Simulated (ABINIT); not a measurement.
# Cs (Im-3m): phonons and their coupling to the electrons, part 5 of 5

How strong is the electron-phonon coupling in Cs (Im-3m)?

ABINIT 10.8.3; DFT PBEsol, scalar-relativistic, plane waves, PseudoDojo norm-conserving pseudopotentials.

So far, electron-phonon coupling constant: step 10 (coupling on the Fermi surface) 0.160. Also logarithmic mean frequency weighted by the coupling (K): step 10 25.7. The relaxed cell has a = 6.011 Å (conventional setting).

### Step 11. Coupling on the Fermi surface

The same sum with Gaussians of 0.14 eV shows how far λ hangs on the way of summing.

File eph.abi:

```
# electron-phonon driver
optdriver 7
eph_task 1
getwfk_filepath "nscfo_WFK"
getddb_filepath "all_DDB"
getdvdb_filepath "all_DVDB"
ddb_ngqpt 4 4 4
eph_intmeth 1
eph_fsmear 0.005
eph_fsewin 0.15
symdynmat 0
dipdip 0
dipquad 0
quadquad 0
ph_ngqpt 12 12 12
ph_nqshift 1
ph_qshift 0.0 0.0 0.0
ph_intmeth 1
ph_smear 3.0 meV
ph_ndivsm 8
ph_nqpath 6
ph_qpath 
    0.0 0.0 0.0
    0.5 -0.5 0.5
    0.0 0.0 0.5
    0.0 0.0 0.0
    0.25 0.25 0.25
    0.5 -0.5 0.5
prtphdos 0

# basis, mesh and filling
ecut 19.0
ngkpt 16 16 16
nshiftk 1
shiftk 0.0 0.0 0.0
istwfk *1
occopt 7
tsmear 0.01
nband 10
nstep 100
diemac 1000000.0
prtebands 0
prtgsr 0

# cell and atoms
acell 3*1.0 Angstrom
rprim 
    -3.005437946 3.005437946 3.005437946
    3.005437946 -3.005437946 3.005437946
    3.005437946 3.005437946 -3.005437946
ntypat 1
znucl 55
natom 1
typat 1
xred 
    0.0 0.0 0.0
pp_dirpath "./pseudo"
pseudos "Cs.upf"
```

The run is started by

```bash
OMP_NUM_THREADS=1 mpirun -n 4 abinit eph.abi > eph.log
```

eph.abo, the main output file:

```text
[banners, grids, parts of the stress and lines that vanish by symmetry left out]
- input  file    -> eph.abi
- output file    -> eph.abo
- root for input  files -> ephi
- root for output files -> epho

 Symmetries : space group Im -3 m (#229); Bravais cI (body-center cubic)
================================================================================
 Values of the parameters that define the memory need of the present run
     intxc =       0    ionmov =       0      iscf =       7    lmnmax =       8
     lnmax =       8     mgfft =      40  mpssoang =       4    mqgrid =    3001
     natom =       1  nloc_mem =       1    nspden =       1   nspinor =       1
    nsppol =       1      nsym =      48    n1xccc =    2501    ntypat =       1
    occopt =       7   xclevel =       2
-    mband =          10        mffmem =           1         mkmem =          37
       mpw =        2916          nfft =       64000          nkpt =         145
================================================================================
================================================================================

--------------------------------------------------------------------------------
------------- Echo of variables that govern the present computation ------------
--------------------------------------------------------------------------------
-
- outvars: echo of selected default values
-   iomode0 =  0 , fftalg0 =312 , wfoptalg0 =  0
-
- outvars: echo of global parameters not present in the input file
-  max_nthreads =    1
-
 -outvars: echo values of preprocessed input variables --------
            acell      1.8897261259E+00  1.8897261259E+00  1.8897261259E+00 Bohr
              amu      1.32905430E+02
        ddb_ngqpt        4    4    4
           dipdip           0
          dipquad           0
             ecut      1.90000000E+01 Hartree
       eph_fsewin      1.50000000E-01 Hartree
       eph_fsmear      5.00000000E-03 Hartree
      eph_intmeth           1
-          fftalg         312
           istwfk        1    0    0    0    0    0    0    0    1    0
                         0    0    0    0    0    0    0    0    0    0
                         0    0    0    0    0    0    0    0    0    0
                         0    0    0    0    0    0    0    0    0    0
                         0    0    0    0    0    0    0    0    0    0
                       outvar_i_n : Printing only first  50 k-points.
              ixc     -116133
              kpt      0.00000000E+00  0.00000000E+00  0.00000000E+00
                       6.25000000E-02  0.00000000E+00  0.00000000E+00
                       1.25000000E-01  0.00000000E+00  0.00000000E+00
                       1.87500000E-01  0.00000000E+00  0.00000000E+00
                       [...]
                       outvar_i_n : Printing only first  50 k-points.
         kptrlatt       16    0    0      0   16    0      0    0   16
          kptrlen      1.57393663E+02
P           mkmem          37
            natom           1
            nband          10
            ngfft          40      40      40
             nkpt         145
            nstep         100
             nsym          48
           ntypat           1
              occ      2.000000  2.000000  2.000000  2.000000  1.000000  0.000000
                       0.000000  0.000000  0.000000  0.000000
                       2.000000  2.000000  2.000000  2.000000  1.000000  0.000000
                       0.000000  0.000000  0.000000  0.000000
                       [...]
                       prtocc : prtvol=0, do not print more k-points.
           occopt           7
        optdriver           7
       ph_intmeth        1
        ph_ndivsm           8
         ph_ngqpt       12   12   12
        ph_nqpath           6
         ph_smear      1.10247967E-04 Hartree
        prtebands           0
           prtgsr           0
         prtphdos           0
         quadquad           0
            rprim     -3.0054379460E+00  3.0054379460E+00  3.0054379460E+00
                       3.0054379460E+00 -3.0054379460E+00  3.0054379460E+00
                       3.0054379460E+00  3.0054379460E+00 -3.0054379460E+00
          spgroup         229
        symdynmat        0
           symrel      1  0  0   0  1  0   0  0  1      -1  0  0   0 -1  0   0  0 -1
                      -1 -1 -1   0  0  1   0  1  0       1  1  1   0  0 -1   0 -1  0
                       0  1  0   1  0  0  -1 -1 -1       0 -1  0  -1  0  0   1  1  1
                       0  0  1  -1 -1 -1   1  0  0       0  0 -1   1  1  1  -1  0  0
                       [...]
            typat      1
              wtk        0.00024    0.00293    0.00293    0.00293    0.00293    0.00293
                         0.00293    0.00293    0.00146    0.00586    0.01172    0.01172
                         0.01172    0.01172    0.01172    0.01172    0.00586    0.01172
                         0.01172    0.01172    0.01172    0.00586    0.00586    0.01172
                       [...]
                       outvars : Printing only first  50 k-points.
            znucl       55.00000

================================================================================

 chkinp: Checking input parameters for consistency.

================================================================================
== DATASET  1 ==================================================================
-   mpi_nproc: 4, omp_nthreads: 1 (-1 if OMP is not activated)

--- !DatasetInfo
iteration_state: {dtset: 1, }
dimensions: {natom: 1, nkpt: 145, mband: 10, nsppol: 1, nspinor: 1, nspden: 1, mpw: 2916, }
cutoff_energies: {ecut:  19.0, pawecutdg:  -1.0, }
electrons: {nelect:   9.00000000E+00, charge:   0.00000000E+00, occopt:   7.00000000E+00, tsmear:   1.00000000E-02, }
meta: {optdriver: 7, eph_task: 1, }
...

 mkfilename: getwfk from: nscfo_WFK

 mkfilename: getddb from: all_DDB

 mkfilename: getdvdb from: all_DVDB

- Reading GS states from WFK file: nscfo_WFK
- Reading DDB from file: all_DDB
- Reading DVDB from file: all_DVDB

  ==== Info on the Cryst% object ====
 Real(R)+Recip(G) space primitive vectors, cartesian coordinates (Bohr,Bohr^-1):
 R(1)= -5.6794546  5.6794546  5.6794546  G(1)=  0.0000000  0.0880366  0.0880366
 R(2)=  5.6794546 -5.6794546  5.6794546  G(2)=  0.0880366  0.0000000  0.0880366
 R(3)=  5.6794546  5.6794546 -5.6794546  G(3)=  0.0880366  0.0880366  0.0000000
 Unit cell volume ucvol=  7.3279060E+02 bohr^3
 Angles (23,13,12)=  1.09471221E+02  1.09471221E+02  1.09471221E+02 degrees
 Time-reversal symmetry is present
 Reduced atomic positions [iatom, xred, symbol]:
    1)    0.0000000  0.0000000  0.0000000  Cs

 DDB file with 8 blocks has been read.
- Cannot find dielectric tensor and Born effective charges in DDB file: all_DDB
 Values initialized with zeros.
- Cannot find quadrupole tensor in DDB file: all_DDB
 Values initialized with zeros.
       Homogeneous q point set in the B.Z.
 Grid q points  :       64
  1)   0.00000000E+00  0.00000000E+00  0.00000000E+00
  2)   2.50000000E-01  0.00000000E+00  0.00000000E+00
  3)   5.00000000E-01  0.00000000E+00  0.00000000E+00
  4)  -2.50000000E-01  0.00000000E+00  0.00000000E+00
  5)   0.00000000E+00  2.50000000E-01  0.00000000E+00
  6)   2.50000000E-01  2.50000000E-01  0.00000000E+00
  7)   5.00000000E-01  2.50000000E-01  0.00000000E+00
  8)  -2.50000000E-01  2.50000000E-01  0.00000000E+00
  9)   0.00000000E+00  5.00000000E-01  0.00000000E+00
 10)   2.50000000E-01  5.00000000E-01  0.00000000E+00
 11)   5.00000000E-01  5.00000000E-01  0.00000000E+00
 12)  -2.50000000E-01  5.00000000E-01  0.00000000E+00
 13)   0.00000000E+00 -2.50000000E-01  0.00000000E+00
 14)   2.50000000E-01 -2.50000000E-01  0.00000000E+00
[...]
58)   2.50000000E-01  5.00000000E-01 -2.50000000E-01
 59)   5.00000000E-01  5.00000000E-01 -2.50000000E-01
 60)  -2.50000000E-01  5.00000000E-01 -2.50000000E-01
 61)   0.00000000E+00 -2.50000000E-01 -2.50000000E-01
 62)   2.50000000E-01 -2.50000000E-01 -2.50000000E-01
 63)   5.00000000E-01 -2.50000000E-01 -2.50000000E-01
 64)  -2.50000000E-01 -2.50000000E-01 -2.50000000E-01

 The interatomic forces have been obtained

--- Pseudopotential description ------------------------------------------------
- pspini: atom type   1  psp file is ./pseudo/Cs.upf

   1.99121622E+02                                ecore*ucvol(ha*bohr**3)
--------------------------------------------------------------------------------

 Linear tetrahedron method.
 Mesh step:  10.0 (meV) with npts: 3163
 From emin: -24.5 to emax:   7.2 (eV)
 Number of k-points in the IBZ: 145
 Fermi level:   1.59400856E+00 (eV)
 Total electron DOS at Fermi level in states/eV:   1.44008598E+00
 Total number of electrons at eF:    9.0

- Writing electron DOS to file: epho_EDOS

 ==== Fermi surface info ====
 FS integration done with gaussian method and broadening:  0.1 (meV)
 Total number of k-points in the full mesh: 4096
 For spin: 1
    Number of BZ k-points close to the Fermi surface: 4096 [100.0 %]
    Maximum number of bands crossing the Fermi level: 6
    min band: 5
    Max band: 10

 q-point =    0.000000E+00    0.000000E+00    0.000000E+00
 Mode number    Frequency (Ha)  Linewidth (Ha)  Lambda(q,n)
    1        0.000000E+00    0.000000E+00    0.000000E+00
    2        0.000000E+00    0.000000E+00    0.000000E+00
    3        0.000000E+00    0.000000E+00    0.000000E+00

 q-point =    2.500000E-01    0.000000E+00    0.000000E+00
 Mode number    Frequency (Ha)  Linewidth (Ha)  Lambda(q,n)
    1        2.459106E-05    2.995995E-08    4.024369E-01
    2        7.227435E-05    5.071708E-08    7.886727E-02
    3        1.142299E-04    1.536488E-07    9.564902E-02

 q-point =    5.000000E-01    0.000000E+00    0.000000E+00
 Mode number    Frequency (Ha)  Linewidth (Ha)  Lambda(q,n)
    1        3.452103E-05    5.371264E-08    3.661171E-01
    2        1.025991E-04    7.082176E-08    5.465005E-02
    3        1.689176E-04    1.130611E-07    3.218655E-02

 q-point =    2.500000E-01    2.500000E-01    0.000000E+00
 Mode number    Frequency (Ha)  Linewidth (Ha)  Lambda(q,n)
    1        6.269675E-05    5.603205E-08    1.157864E-01
    2        1.161960E-04    2.772883E-08    1.668247E-02
    3        1.528116E-04    9.244626E-08    3.215789E-02

 q-point =    2.500000E-01    2.500000E-01    2.500000E-01
 Mode number    Frequency (Ha)  Linewidth (Ha)  Lambda(q,n)
[...]
q-point =   -2.500000E-01    2.500000E-01    2.500000E-01
 Mode number    Frequency (Ha)  Linewidth (Ha)  Lambda(q,n)
[...]
3        1.151654E-04    1.114662E-07    6.826684E-02

 q-point =    5.000000E-01    5.000000E-01    2.500000E-01
 Mode number    Frequency (Ha)  Linewidth (Ha)  Lambda(q,n)
    1        1.068373E-04    2.474001E-08    1.760617E-02
    2        1.312772E-04    2.611325E-08    1.230816E-02
    3        1.614029E-04    6.369142E-08    1.985954E-02

 q-point =    5.000000E-01    5.000000E-01    5.000000E-01
 Mode number    Frequency (Ha)  Linewidth (Ha)  Lambda(q,n)
    1        1.555421E-04    1.531053E-08    5.140504E-03
    2        1.555421E-04    1.531053E-08    5.140504E-03
    3        1.555421E-04    1.531076E-08    5.140579E-03

 lambda=   0.2368

== END DATASET(S) ==============================================================
================================================================================

 -outvars: echo values of variables after computation
            acell      1.8897261259E+00  1.8897261259E+00  1.8897261259E+00 Bohr
           etotal      0.0000000000E+00
            fcart      0.0000000000E+00  0.0000000000E+00  0.0000000000E+00
           strten      0.0000000000E+00  0.0000000000E+00  0.0000000000E+00
================================================================================
```

The job ended after 3.2 min (4 MPI ranks of Intel Xeon Platinum 8488C (Sapphire Rapids), shared host; 13 min of CPU time).

This step gave:

```yaml
electron_phonon_coupling_constant: 0.2368
logarithmic_mean_frequency_weighted_by_the_coupling: 16.6 K
```

Couplings of single modes at the solved wavevectors; frequencies and widths converted from Hartree. Mode couplings:

```
  q (fractions)  mode  frequency (cm⁻¹)  lambda  linewidth (GHz)
       0.25 0 0     1               5.4  0.4024              0.2
       0.25 0 0     2              15.9  0.0789             0.33
       0.25 0 0     3              25.1  0.0956             1.01
        0.5 0 0     1               7.6  0.3661             0.35
        0.5 0 0     2              22.5  0.0547             0.47
        0.5 0 0     3              37.1  0.0322             0.74
    0.25 0.25 0     1              13.8  0.1158             0.37
    0.25 0.25 0     2              25.5  0.0167             0.18
    0.25 0.25 0     3              33.5  0.0322             0.61
 0.25 0.25 0.25     1              27.5  0.0316              0.4
 0.25 0.25 0.25     2              27.5  0.0316              0.4
 0.25 0.25 0.25     3              27.5  0.0316              0.4
-0.25 0.25 0.25     1              23.2  0.0295             0.27
-0.25 0.25 0.25     2              23.2  0.0295             0.27
-0.25 0.25 0.25     3              25.3  0.0683             0.73
   0.5 0.5 0.25     1              23.4  0.0176             0.16
   0.5 0.5 0.25     2              28.8  0.0123             0.17
   0.5 0.5 0.25     3              35.4  0.0199             0.42
    0.5 0.5 0.5     1              34.1  0.0051              0.1
    0.5 0.5 0.5     2              34.1  0.0051              0.1
    0.5 0.5 0.5     3              34.1  0.0051              0.1
```

ω_log is not in the output file: it is worked out here from the mode couplings with the weights of the stars. The run also writes an interpolated α²F; it is smeared by 3 meV, which distorts soft spectra, and is not used here.

λ sums to 0.24 on the q mesh, where the acoustic modes at Γ count as zero, against 0.16 by tetrahedra; the strongest single coupling, 0.40, is that of mode 1 at q = (0.25 0 0).

### Step 12. Electron-phonon sums

The same sum with Gaussians of 0.27 eV shows how far λ hangs on the way of summing.

Edit eph.abi of step 11 so:

```diff
@@ -8,3 +8,3 @@
 eph_intmeth 1
-eph_fsmear 0.005
+eph_fsmear 0.01
 eph_fsewin 0.15
```

eph.abo, the main output file:

```text
[banners, grids, parts of the stress and lines that vanish by symmetry left out]
- input  file    -> eph.abi
- output file    -> eph.abo
- root for input  files -> ephi
[...]
Symmetries : space group Im -3 m (#229); Bravais cI (body-center cubic)
[...]
mpw =        2916          nfft =       64000          nkpt =         145
[...]
== DATASET  1 ==================================================================
[...]
cutoff_energies: {ecut:  19.0, pawecutdg:  -1.0, }
[...]
Total number of k-points in the full mesh: 4096
[...]
lambda=   0.1865
[...]
fcart      0.0000000000E+00  0.0000000000E+00  0.0000000000E+00
           strten      0.0000000000E+00  0.0000000000E+00  0.0000000000E+00
================================================================================

[key lines of the parts left out:]
Fermi level:   1.59400856E+00 (eV)
```

Run time: 3.9 min. Hardware: 4 MPI ranks.

Numbers from this step:

```yaml
electron_phonon_coupling_constant: 0.1865
logarithmic_mean_frequency_weighted_by_the_coupling: 17.4 K
```

Couplings of single modes at the solved wavevectors; frequencies and widths converted from Hartree. Mode couplings:

```
  q (fractions)  mode  frequency (cm⁻¹)  lambda  linewidth (GHz)
       0.25 0 0     1               5.4  0.3033             0.15
       0.25 0 0     2              15.9  0.0494             0.21
       0.25 0 0     3              25.1   0.073             0.77
        0.5 0 0     1               7.6  0.2881             0.28
        0.5 0 0     2              22.5   0.035              0.3
        0.5 0 0     3              37.1  0.0319             0.74
    0.25 0.25 0     1              13.8  0.0802             0.26
    0.25 0.25 0     2              25.5    0.02             0.22
    0.25 0.25 0     3              33.5  0.0319              0.6
 0.25 0.25 0.25     1              27.5  0.0291             0.37
 0.25 0.25 0.25     2              27.5  0.0291             0.37
 0.25 0.25 0.25     3              27.5  0.0291             0.37
-0.25 0.25 0.25     1              23.2  0.0253             0.23
-0.25 0.25 0.25     2              23.2  0.0253             0.23
-0.25 0.25 0.25     3              25.3  0.0571             0.61
   0.5 0.5 0.25     1              23.4  0.0237             0.22
   0.5 0.5 0.25     2              28.8  0.0147              0.2
   0.5 0.5 0.25     3              35.4  0.0185             0.39
    0.5 0.5 0.5     1              34.1  0.0086             0.17
    0.5 0.5 0.5     2              34.1  0.0086             0.17
    0.5 0.5 0.5     3              34.1  0.0086             0.17
```

ω_log is not in the output file: it is worked out here from the mode couplings with the weights of the stars. The run also writes an interpolated α²F; it is smeared by 3 meV, which distorts soft spectra, and is not used here.

λ sums to 0.19 on the q mesh, where the acoustic modes at Γ count as zero, against 0.16 by tetrahedra; the strongest single coupling, 0.30, is that of mode 1 at q = (0.25 0 0).

### Step 13. The ways of summing compared

On a dense enough mesh, tetrahedra and narrow Gaussians give the same coupling.

λ by way of summing:

```
Fermi-surface sums  lambda (q mesh)  ω_log (K)  CPU time (s)
        tetrahedra           0.1597       25.7         354.5
 Gaussian 0.005 Ha           0.2368       16.6         765.3
  Gaussian 0.01 Ha           0.1865       17.4         941.5
```

On the q mesh λ spans 0.16 to 0.24, so the value hangs on the way of summing and is not settled.

### Step 14. What came out

```json
{"space group after relaxation": "Im-3m", "volume per atom": "108.6 Å³", "q mesh": "4×4×4", "lowest mode on the q mesh (acoustic ones at the zone centre apart)": "5.93 cm⁻¹", "zero-point energy per atom": "4.36 meV", "heat capacity at 300 K": "24.9 J/(mol atoms K)", "vibrational entropy at 300 K": "81.6 J/(mol atoms K)", "electron-phonon coupling constant": "0.160", "logarithmic mean frequency weighted by the coupling": "25.7 K", "density of states at the Fermi level": "1.44 states/eV/cell", "imaginary modes on the q mesh": "none"}
```

What this shows: These meshes don't fix the electron-phonon coupling of Cs (Im-3m): λ on the q mesh runs from 0.16 to 0.24 with the way of summing, weak coupling throughout. Cs (Im-3m) is dynamically stable on the 4×4×4 mesh; its spectrum reaches 37 cm⁻¹. These are harmonic frequencies at zero temperature: anharmonic shifts and linewidths and thermal expansion are left out. Spin-orbit coupling is left out, which can matter for the heavy elements here. In a metal the frequencies hang on the k mesh and the smearing, most of all near Kohn anomalies.

[Host names and launcher messages were left out of these logs when they were recorded.]

[Logs are printed without paths, hosts, clocks, repeated set-up lines and the standing remarks that a program may print on its own settings, such as how far it seeks lower states.]

[Hosts, paths, dates, database ids (printed as entryN), source tags and the programs' standing remarks are cut or masked in the printed files.]
